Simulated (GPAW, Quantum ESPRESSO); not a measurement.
The O K edge of atom 3 in AlHO2 (delta-AlOOH, Pmn2_1), with 1 H at 1.05 Å, 2 Al at 1.96 Å and 1 Al at 2.03 Å (distorted tetrahedral, site symmetry m), was computed in 2 ways: full core hole (charged cell) and no core hole. Program and functional: Quantum ESPRESSO XSpectra, LDA, Lorentzian half width 0.3 eV up to 4 eV, rising linearly to 2.5 eV at 25 eV; cells of 8 and 16 atoms (the run without a hole in the smaller).

Each run is counted from its own lowest empty level or Fermi level and scaled to a mean of 1 over its first 20 eV. (XSpectra's own axis starts at xe0, in the gap; it has been shifted.)

```tsv
E (eV)	run 1	run 2
-2.0	0.04	0.03
-1.4	0.05	0.03
-0.8	0.06	0.04
-0.2	0.08	0.05
0.4	0.13	0.07
1.0	0.22	0.13
1.6	0.45	0.21
2.2	0.75	0.39
2.8	1.50	0.63
3.4	2.59	0.98
4.0	3.10	1.21
4.6	2.55	1.38
5.2	2.05	1.46
5.8	1.95	1.56
6.4	2.03	1.78
7.0	2.08	2.10
7.6	1.85	2.31
8.2	1.48	2.39
8.8	1.18	2.26
9.4	0.94	1.94
10.0	0.78	1.59
10.6	0.66	1.27
11.2	0.57	1.00
11.8	0.49	0.83
12.4	0.45	0.72
13.0	0.43	0.67
13.6	0.43	0.64
14.2	0.43	0.61
14.8	0.44	0.59
15.4	0.44	0.58
16.0	0.45	0.57
16.6	0.45	0.56
17.2	0.46	0.56
17.8	0.47	0.55
18.4	0.47	0.55
19.0	0.48	0.55
19.6	0.49	0.55
20.2	0.49	0.55
20.8	0.50	0.56
21.4	0.50	0.56
22.0	0.50	0.56
22.6	0.50	0.55
23.2	0.49	0.53
23.8	0.48	0.51
24.4	0.47	0.49
25.0	0.46	0.48
25.6	0.46	0.47
26.2	0.45	0.46
26.8	0.46	0.46
27.4	0.46	0.46
28.0	0.46	0.46
28.6	0.47	0.46
29.2	0.48	0.47
29.8	0.49	0.48
30.4	0.50	0.49
31.0	0.51	0.50
31.6	0.52	0.51
```

Question: Which run is which?

Run 1: full core hole (charged cell) (area from −2 to 6 eV 9.1, main maxima 3.9 eV (3.10) and 6.9 eV (2.09)). Run 2: no core hole (area from −2 to 6 eV 4.7, main maxima 8.3 eV (2.39)). With each curve scaled to its own mean, the area from −2 to 6 eV with the hole is 9.1 against 4.7, and the centre of weight from −1 to 20 eV moves by -1.6 eV: the hole pulls the absorber's empty states down.

Measured cost of this study's runs, whether or not they are used above (LDA, AlHO2, cutoff 50 Ry), on shared hosts:

| program | run | atoms | k-mesh | core hole | hardware | wall time |
| --- | --- | --- | --- | --- | --- | --- |
| Quantum ESPRESSO's pw.x | SCF | 8 | 9×6×6 | – | 4 MPI ranks of Arm Neoverse V2 | 27 s |
| Quantum ESPRESSO's xspectra.x | a stored spectrum broadened anew | 8 | 8×5×5 | – | 1 thread of Arm Neoverse V2 | 6.7 s |
| Quantum ESPRESSO's pw.x | SCF | 16 | 4×4×4 | FCH | 4 MPI ranks of Arm Neoverse V2 | 50 s |
| Quantum ESPRESSO's xspectra.x | a stored spectrum broadened anew | 16 | 5×5×5 | FCH | 1 thread of Arm Neoverse V2 | 5.1 s |

Each time is that of one step. Some steps read the files of earlier runs, which need not all be listed here.

[Banner, clock and machine lines of the logs are left out without a mark of their own.]

[Logs are printed without paths, hosts, clocks, repeated set-up lines and the standing remarks that a program may print on its own settings, such as how far it seeks lower states.]

[Hosts, paths, dates, database ids (printed as entryN), source tags and the programs' standing remarks are cut or masked in the printed files.]

[Lists of maxima count a maximum above −3 eV only where it reaches 4 % of the highest in the window and stands out from its surroundings by 2 % of it (1.5 % where it reaches 55 %); shoulders and weaker maxima are passed over, and of the rest the first, up to two pre-edge ones and the few strongest are named.]

[This study's Quantum ESPRESSO runs used version 7.5.]
